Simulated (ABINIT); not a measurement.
# K2S (Fm-3m): G0W0 in ABINIT against the bands in the screening

Aim: move the bands in the screening of a G0W0 run on K2S (Fm-3m) over a wide range.

Main program and level: ABINIT 10.8.3; PBE and many-body steps on it, plane waves.

**1. The structure**

Symmetry: Fm-3m, No. 225, cubic system. The conventional cell has a = 7.391 Å, b = 7.391 Å, c = 7.391 Å, α = 90.00°, β = 90.00°, γ = 90.00°. Nearest to K lie 4 S at 3.20 Å. Nearest to S lie 8 K at 3.20 Å. Farther neighbours and most contacts between anions are not listed.

The cell and positions come from the Crystallography Open Database and are kept as given unless a step says otherwise.

**2. Screening, 2×2×2 mesh, 20 bands, screening to 106.1 eV**

This step: ABINIT 10.8.3; RPA screening on PBE, plane waves, norm-conserving pseudopotentials.

The RPA dielectric matrix is built and inverted for each q.

Contents of run.abi:

```
acell 3*1.0 Angstrom
rprim 
  -0.000000000000 3.695500000000 3.695500000000
  3.695500000000 -0.000000000000 3.695500000000
  3.695500000000 3.695500000000 -0.000000000000
ntypat 2
znucl 19 16
natom 3
typat 1 1 2
xred 
  0.250000000000 0.250000000000 0.250000000000
  0.750000000000 0.750000000000 0.750000000000
  0.000000000000 0.000000000000 0.000000000000
pp_dirpath "pseudos"
pseudos "K.upf, S.upf"
ecut 33
ngkpt 2 2 2
nshiftk 1
shiftk 0 0 0
kptopt 1
chksymbreak 0
istwfk *1
occopt 1
irdwfk 1
optdriver 3
nband 20
ecuteps 3.9
inclvkb 2
awtr 1
symchi 1
indata_prefix "in"
outdata_prefix "out"
tmpdata_prefix "tmp"
```

Run with:

```console
> OMP_NUM_THREADS=1 mpirun -n 4 abinit run.abi > log
```

Output:

```text
.Version 10.8.3 of ABINIT. v10.8.2 released Aug 2026.

 Symmetries : space group Fm -3 m (#225); Bravais cF (face-center cubic)
[... echo of the input left out ...]
== DATASET  1 ==================================================================
-   mpi_nproc: 4, omp_nthreads: 1 (-1 if OMP is not activated)

--- !DatasetInfo
iteration_state: {dtset: 1, }
dimensions: {natom: 3, nkpt: 3, mband: 20, nsppol: 1, nspinor: 1, nspden: 1, mpw: 6218, }
cutoff_energies: {ecut:  33.0, pawecutdg:  -1.0, }
electrons: {nelect:   2.40000000E+01, charge:   0.00000000E+00, occopt:   1.00000000E+00, tsmear:   1.00000000E-02, }

 SCREENING: Calculation of the susceptibility and dielectric matrices

 Based on a program developped by R.W. Godby, V. Olevano, G. Onida, and L. Reining.
 Incorporated in ABINIT by V. Olevano, G.-M. Rignanese, and M. Torrent.
.Using double precision arithmetic ; gwpc =  8

[... cell and pseudopotentials left out ...]
--------------------------------------------------------------------------------

 ==== K-mesh for the wavefunctions ====
 Number of points in the irreducible wedge :     3
[... list of points left out ...]
 Together with 48 symmetry operations and time-reversal symmetry
 yields     8 points in the full Brillouin Zone.

 ==== Q-mesh for the screening function ====
 Number of points in the irreducible wedge :     3
[... list of points left out ...]
 Together with 48 symmetry operations and time-reversal symmetry
 yields     8 points in the full Brillouin Zone.

 setmesh: FFT mesh size selected  =    36x   36x   36
          total number of points  =        46656

 vcoul_init : cutoff-mode = AUXILIARY_FUNCTION
 q-points for optical limit:   1
     1)      0.000010    0.000020    0.000030

- screening: taking advantage of time-reversal symmetry
- Maximum band index for partially occupied states nbvw = 12
- Remaining bands to be divided among processors   nbcw = 8
- Number of bands treated by each node ~2

 Number of electrons calculated from density =   24.0000; Expected =   24.0000
 average of density, n =  0.035234
 r_s =    1.8923
 omega_plasma =   18.1067 [eV]

 calculating chi0 at frequencies [eV] :
  1    0.000000E+00    0.000000E+00
  2    0.000000E+00    1.810665E+01

--------------------------------------------------------------------------------
  q-point number  1        q = ( 0.000000, 0.000000, 0.000000) [r.l.u.]
--------------------------------------------------------------------------------
[... chi0 elements left out ...]
 For q-point:  0.000010 0.000020 0.000030
  dielectric constant =   3.3000
  dielectric constant without local fields =   3.7861

  Average fulfillment of the sum rule on Im[epsilon] for q-point    1 :     11.91  [%]
[... wings left out ...]
  q-point number  2        q = ( 0.500000, 0.000000, 0.000000) [r.l.u.]
--------------------------------------------------------------------------------
[... chi0 elements left out ...]
  Average fulfillment of the sum rule on Im[epsilon] for q-point    2 :     20.24  [%]

 [... 1 further q-points ...]
```

The job ended after 2.7 s (4 MPI ranks of Arm Neoverse V2, shared host; peak memory 0.15 GiB).

This step gave:

* ε∞ with local fields, on this mesh, along the program's q direction: 3.3
* the same without local fields: 3.786
* plasma frequency: 18.11 eV
* plane waves in the screening matrix: 259

Local fields lower ε∞ by 13 %. On a Γ-centred mesh this coarse the value itself is usually too large, while a short band sum pulls it down.

**3. 20 bands**

This step: G0W0 on PBE, plane waves, norm-conserving pseudopotentials.

run.abi, as its differences from that of step 2:

```diff
@@ -24,8 +24,17 @@
 irdwfk 1
-optdriver 3
-nband 20
+optdriver 4
+nband 53
+gwcalctyp 0
+ecutsigx 33
+symsigma 1
+nkptgw 2
+kptgw 
+  0.5000000000 0.5000000000 0.0000000000
+  0.0000000000 0.0000000000 0.0000000000
+bdgw 
+  11 14
+  10 15
 ecuteps 3.9
-inclvkb 2
-awtr 1
-symchi 1
+irdscr 1
+ppmodel 1
 indata_prefix "in"
```

Output:

```text
.Version 10.8.3 of ABINIT. v10.8.2 released Aug 2026.

 Symmetries : space group Fm -3 m (#225); Bravais cF (face-center cubic)
[... echo of the input left out ...]
== DATASET  1 ==================================================================
-   mpi_nproc: 4, omp_nthreads: 1 (-1 if OMP is not activated)

--- !DatasetInfo
iteration_state: {dtset: 1, }
dimensions: {natom: 3, nkpt: 3, mband: 53, nsppol: 1, nspinor: 1, nspden: 1, mpw: 6218, }
cutoff_energies: {ecut:  33.0, pawecutdg:  -1.0, }
electrons: {nelect:   2.40000000E+01, charge:   0.00000000E+00, occopt:   1.00000000E+00, tsmear:   1.00000000E-02, }

 SIGMA: Calculation of the GW corrections

 Based on a program developped by R.W. Godby, V. Olevano, G. Onida, and L. Reining.
 Incorporated in ABINIT by V. Olevano, G.-M. Rignanese, and M. Torrent.
.Using double precision arithmetic ; gwpc =  8

[... cell and pseudopotentials left out ...]
--------------------------------------------------------------------------------

 ==== K-mesh for the wavefunctions ====
 Number of points in the irreducible wedge :     3
[... list of points left out ...]
 Together with 48 symmetry operations and time-reversal symmetry
 yields     8 points in the full Brillouin Zone.

 ==== Q-mesh for screening function ====
 Number of points in the irreducible wedge :     3
[... list of points left out ...]
 Together with 48 symmetry operations and time-reversal symmetry
 yields     8 points in the full Brillouin Zone.

 vcoul_init : cutoff-mode = AUXILIARY_FUNCTION
 q-points for optical limit:   1
     1)      0.000010    0.000020    0.000030
 setmesh: FFT mesh size selected  =    54x   54x   54
          total number of points  =       157464

 Number of electrons calculated from density =   24.0000; Expected =   24.0000
 average of density, n =  0.035234
 r_s =    1.8923
 omega_plasma =   18.1067 [eV]

 === KS Band Gaps ===
  >>>> For spin  1
   Minimum direct gap =   2.5968 [eV], located at k-point      :   0.0000  0.0000  0.0000
   Fundamental gap    =   2.3953 [eV], Top of valence bands at :   0.5000  0.5000  0.0000
                                       Bottom of conduction at :   0.0000  0.0000  0.0000
 SIGMA fundamental parameters:
 PLASMON POLE MODEL  1
 number of plane-waves for SigmaX                 6183
 number of plane-waves for SigmaC and W            259
 number of plane-waves for wavefunctions          6183
 number of bands                                    53
 number of independent spin polarizations            1
 number of spinorial components                      1
 number of k-points in IBZ                           3
 number of q-points in IBZ                           3
 number of symmetry operations                      48
 number of k-points in BZ                            8
 number of q-points in BZ                            8
 number of frequencies for dSigma/dE                 9
 frequency step for dSigma/dE [eV]                0.25
 number of omega for Sigma on real axis              0
 max omega for Sigma on real axis  [eV]           0.00
 zcut for avoiding poles [eV]                     0.10

 EPSILON^-1 parameters (SCR file):
 dimension of the eps^-1 matrix on file            259
 dimension of the eps^-1 matrix used               259
 number of plane-waves for wavefunctions          6183
 number of bands                                    20
 number of q-points in IBZ                           3
 number of frequencies                               2
 number of real frequencies                          1
 number of imag frequencies                          1

 matrix elements of self-energy operator (all in [eV])

 Perturbative Calculation

--- !SelfEnergy_ee
iteration_state: {dtset: 1, }
kpoint     : [   0.500,    0.500,    0.000, ]
spin       : 1
KS_gap     :    3.516
QP_gap     :    5.084
Delta_QP_KS:    1.568
data: !SigmaeeData |
     Band     E0 <VxcDFT>   SigX SigC(E0)      Z dSigC/dE  Sig(E)    E-E0       E
       11   1.680 -12.042 -15.038   2.252   0.781  -0.281 -12.623  -0.580   1.100
       12   1.680 -12.042 -15.038   2.252   0.781  -0.281 -12.623  -0.580   1.100
       13   5.196  -5.893  -2.507  -2.206   0.837  -0.195  -4.905   0.988   6.184
       14   6.983  -8.456  -3.827  -2.238   0.836  -0.196  -6.457   1.999   8.982

--- !SelfEnergy_ee
iteration_state: {dtset: 1, }
kpoint     : [   0.000,    0.000,    0.000, ]
spin       : 1
KS_gap     :    2.597
QP_gap     :    4.222
Delta_QP_KS:    1.626
data: !SigmaeeData |
     Band     E0 <VxcDFT>   SigX SigC(E0)      Z dSigC/dE  Sig(E)    E-E0       E
       10   1.479 -11.640 -14.598   2.241   0.780  -0.282 -12.199  -0.559   0.920
       11   1.479 -11.640 -14.598   2.241   0.780  -0.282 -12.199  -0.559   0.920
       12   1.479 -11.640 -14.598   2.241   0.780  -0.282 -12.199  -0.559   0.920
       13   4.075  -6.259  -2.801  -2.183   0.836  -0.196  -5.192   1.066   5.142
       14   7.147  -8.988  -4.067  -2.217   0.835  -0.198  -6.730   2.257   9.404
       15   7.147  -8.988  -4.067  -2.217   0.835  -0.198  -6.730   2.257   9.404

== END DATASET(S) ==============================================================
================================================================================

 -outvars: echo values of variables after computation  --------
           etotal      0.0000000000E+00
            nband          53
             nkpt           3
          spgroup         225
 [... the other variables as echoed above ...]

 Calculation completed.
```

It took 4.2 s on 4 MPI ranks; peak memory 0.75 GiB.

Numbers from this step:

```yaml
g0w0_gap_on_the_points_computed: 4.042 eV
starting_gap_on_the_mesh: 2.395 eV
k_of_the_valence_top: 0.5, 0.5, 0
k_of_the_conduction_bottom: 0, 0, 0
z_at_the_valence_top: 0.781
z_at_the_conduction_bottom: 0.836
least_direct_g0w0_gap_on_the_computed_points: 4.222 eV
```

**4. Screening, 2×2×2 mesh, 21 bands, screening to 106.1 eV**

This step: RPA screening on PBE, plane waves, norm-conserving pseudopotentials.

run.abi, as its differences from that of step 3:

```diff
@@ -24,17 +24,8 @@
 irdwfk 1
-optdriver 4
-nband 53
-gwcalctyp 0
-ecutsigx 33
-symsigma 1
-nkptgw 2
-kptgw 
-  0.5000000000 0.5000000000 0.0000000000
-  0.0000000000 0.0000000000 0.0000000000
-bdgw 
-  11 14
-  10 15
+optdriver 3
+nband 21
 ecuteps 3.9
-irdscr 1
-ppmodel 1
+inclvkb 2
+awtr 1
+symchi 1
 indata_prefix "in"
```

Output:

```text
.Version 10.8.3 of ABINIT. v10.8.2 released Aug 2026.

 Symmetries : space group Fm -3 m (#225); Bravais cF (face-center cubic)
[... echo of the input left out ...]
== DATASET  1 ==================================================================
-   mpi_nproc: 4, omp_nthreads: 1 (-1 if OMP is not activated)

--- !DatasetInfo
iteration_state: {dtset: 1, }
dimensions: {natom: 3, nkpt: 3, mband: 21, nsppol: 1, nspinor: 1, nspden: 1, mpw: 6218, }
cutoff_energies: {ecut:  33.0, pawecutdg:  -1.0, }
electrons: {nelect:   2.40000000E+01, charge:   0.00000000E+00, occopt:   1.00000000E+00, tsmear:   1.00000000E-02, }

 SCREENING: Calculation of the susceptibility and dielectric matrices

 Based on a program developped by R.W. Godby, V. Olevano, G. Onida, and L. Reining.
 Incorporated in ABINIT by V. Olevano, G.-M. Rignanese, and M. Torrent.
.Using double precision arithmetic ; gwpc =  8

[... cell and pseudopotentials left out ...]
--------------------------------------------------------------------------------

 ==== K-mesh for the wavefunctions ====
 Number of points in the irreducible wedge :     3
[... list of points left out ...]
 Together with 48 symmetry operations and time-reversal symmetry
 yields     8 points in the full Brillouin Zone.

 ==== Q-mesh for the screening function ====
 Number of points in the irreducible wedge :     3
[... list of points left out ...]
 Together with 48 symmetry operations and time-reversal symmetry
 yields     8 points in the full Brillouin Zone.

 setmesh: FFT mesh size selected  =    36x   36x   36
          total number of points  =        46656

 vcoul_init : cutoff-mode = AUXILIARY_FUNCTION
 q-points for optical limit:   1
     1)      0.000010    0.000020    0.000030

- screening: taking advantage of time-reversal symmetry
- Maximum band index for partially occupied states nbvw = 12
- Remaining bands to be divided among processors   nbcw = 9
- Number of bands treated by each node ~2

 Number of electrons calculated from density =   24.0000; Expected =   24.0000
 average of density, n =  0.035234
 r_s =    1.8923
 omega_plasma =   18.1067 [eV]

 calculating chi0 at frequencies [eV] :
  1    0.000000E+00    0.000000E+00
  2    0.000000E+00    1.810665E+01

--------------------------------------------------------------------------------
  q-point number  1        q = ( 0.000000, 0.000000, 0.000000) [r.l.u.]
--------------------------------------------------------------------------------
[... chi0 elements left out ...]
 For q-point:  0.000010 0.000020 0.000030
  dielectric constant =   3.3780
  dielectric constant without local fields =   3.9487

  Average fulfillment of the sum rule on Im[epsilon] for q-point    1 :     13.74  [%]
[... wings left out ...]
  q-point number  2        q = ( 0.500000, 0.000000, 0.000000) [r.l.u.]
--------------------------------------------------------------------------------
[... chi0 elements left out ...]
  Average fulfillment of the sum rule on Im[epsilon] for q-point    2 :     23.61  [%]

 [... 1 further q-points ...]
```

Elapsed: 2.8 s, on 4 MPI ranks; peak memory 0.15 GiB; 11 s of CPU time.

Numbers from this step:

- ε∞ with local fields, on this mesh, along the program's q direction: 3.378
- the same without local fields: 3.949
- plasma frequency: 18.11 eV
- plane waves in the screening matrix: 259

**5. 21 bands**

The self-energy is evaluated for the states that the input lists, and the levels follow from it, in one-shot runs by the linearised quasiparticle equation.

This step: G0W0 on PBE, plane waves, norm-conserving pseudopotentials.

run.abi, as its differences from that of step 4:

```diff
@@ -24,8 +24,17 @@
 irdwfk 1
-optdriver 3
-nband 21
+optdriver 4
+nband 53
+gwcalctyp 0
+ecutsigx 33
+symsigma 1
+nkptgw 2
+kptgw 
+  0.5000000000 0.5000000000 0.0000000000
+  0.0000000000 0.0000000000 0.0000000000
+bdgw 
+  11 14
+  10 15
 ecuteps 3.9
-inclvkb 2
-awtr 1
-symchi 1
+irdscr 1
+ppmodel 1
 indata_prefix "in"
```

Output:

```text
.Version 10.8.3 of ABINIT. v10.8.2 released Aug 2026.

 Symmetries : space group Fm -3 m (#225); Bravais cF (face-center cubic)
[... echo of the input left out ...]
== DATASET  1 ==================================================================
-   mpi_nproc: 4, omp_nthreads: 1 (-1 if OMP is not activated)

--- !DatasetInfo
iteration_state: {dtset: 1, }
dimensions: {natom: 3, nkpt: 3, mband: 53, nsppol: 1, nspinor: 1, nspden: 1, mpw: 6218, }
cutoff_energies: {ecut:  33.0, pawecutdg:  -1.0, }
electrons: {nelect:   2.40000000E+01, charge:   0.00000000E+00, occopt:   1.00000000E+00, tsmear:   1.00000000E-02, }

 SIGMA: Calculation of the GW corrections

 Based on a program developped by R.W. Godby, V. Olevano, G. Onida, and L. Reining.
 Incorporated in ABINIT by V. Olevano, G.-M. Rignanese, and M. Torrent.
.Using double precision arithmetic ; gwpc =  8

[... cell and pseudopotentials left out ...]
--------------------------------------------------------------------------------

 ==== K-mesh for the wavefunctions ====
 Number of points in the irreducible wedge :     3
[... list of points left out ...]
 Together with 48 symmetry operations and time-reversal symmetry
 yields     8 points in the full Brillouin Zone.

 ==== Q-mesh for screening function ====
 Number of points in the irreducible wedge :     3
[... list of points left out ...]
 Together with 48 symmetry operations and time-reversal symmetry
 yields     8 points in the full Brillouin Zone.

 vcoul_init : cutoff-mode = AUXILIARY_FUNCTION
 q-points for optical limit:   1
     1)      0.000010    0.000020    0.000030
 setmesh: FFT mesh size selected  =    54x   54x   54
          total number of points  =       157464

 Number of electrons calculated from density =   24.0000; Expected =   24.0000
[...]
number of omega for Sigma on real axis              0
 max omega for Sigma on real axis  [eV]           0.00
 zcut for avoiding poles [eV]                     0.10

 EPSILON^-1 parameters (SCR file):
 dimension of the eps^-1 matrix on file            259
 dimension of the eps^-1 matrix used               259
 number of plane-waves for wavefunctions          6183
 number of bands                                    21
 number of q-points in IBZ                           3
 number of frequencies                               2
 number of real frequencies                          1
 number of imag frequencies                          1

 matrix elements of self-energy operator (all in [eV])

 Perturbative Calculation

--- !SelfEnergy_ee
iteration_state: {dtset: 1, }
kpoint     : [   0.500,    0.500,    0.000, ]
spin       : 1
KS_gap     :    3.516
QP_gap     :    5.045
Delta_QP_KS:    1.529
data: !SigmaeeData |
     Band     E0 <VxcDFT>   SigX SigC(E0)      Z dSigC/dE  Sig(E)    E-E0       E
       11   1.680 -12.042 -15.038   2.252   0.784  -0.276 -12.625  -0.582   1.098
       12   1.680 -12.042 -15.038   2.252   0.784  -0.276 -12.625  -0.582   1.098
       13   5.196  -5.893  -2.507  -2.260   0.841  -0.190  -4.947   0.946   6.143
[...]
--- !SelfEnergy_ee
iteration_state: {dtset: 1, }
kpoint     : [   0.000,    0.000,    0.000, ]
spin       : 1
KS_gap     :    2.597
QP_gap     :    4.175
Delta_QP_KS:    1.578
data: !SigmaeeData |
     Band     E0 <VxcDFT>   SigX SigC(E0)      Z dSigC/dE  Sig(E)    E-E0       E
[...]
14   7.147  -8.988  -4.067  -2.289   0.838  -0.194  -6.783   2.204   9.352
       15   7.147  -8.988  -4.067  -2.289   0.838  -0.194  -6.783   2.204   9.352

== END DATASET(S) ==============================================================
================================================================================

 -outvars: echo values of variables after computation  --------
           etotal      0.0000000000E+00
            nband          53
             nkpt           3
          spgroup         225
 [... the other variables as echoed above ...]

 Calculation completed.
```

Wall time 4.2 s (4 MPI ranks); peak memory 0.75 GiB.

Numbers from this step:

```
G0W0 gap on the points computed              : 3.993 eV
starting gap on the mesh                     : 2.395 eV
k of the valence top                         : 0.5, 0.5, 0
k of the conduction bottom                   : 0, 0, 0
Z at the valence top                         : 0.784
Z at the conduction bottom                   : 0.839
least direct G0W0 gap on the computed points : 4.175 eV
```

The gap on the mesh goes from 2.40 eV to 3.99 eV, a correction of +1.60 eV.

(Part 1 of 2 ends here.)

[Paths, hosts, dates, memory and timing lines, banners, echoed tables and standing remarks are left out of the program output.]

[Logs are printed without paths, hosts, clocks, repeated set-up lines and the standing remarks that a program may print on its own settings, such as how far it seeks lower states.]

[Runs of the session that timed out or met a known fault of the program may be left out.]

[Hosts, paths, dates, database ids (printed as entryN), source tags and the programs' standing remarks are cut or masked in the printed files.]

[G0W0 gaps are taken among the corrected bands and points alone; a level outside them can change the order at an edge.]

[Where the unnamed code stands beside ABINIT at settings called matched, ABINIT's density can come from a denser mesh and the files from another edition; pairs whose starting gaps differed by over 0.03 eV were left out, so agreement reads better than it is.]
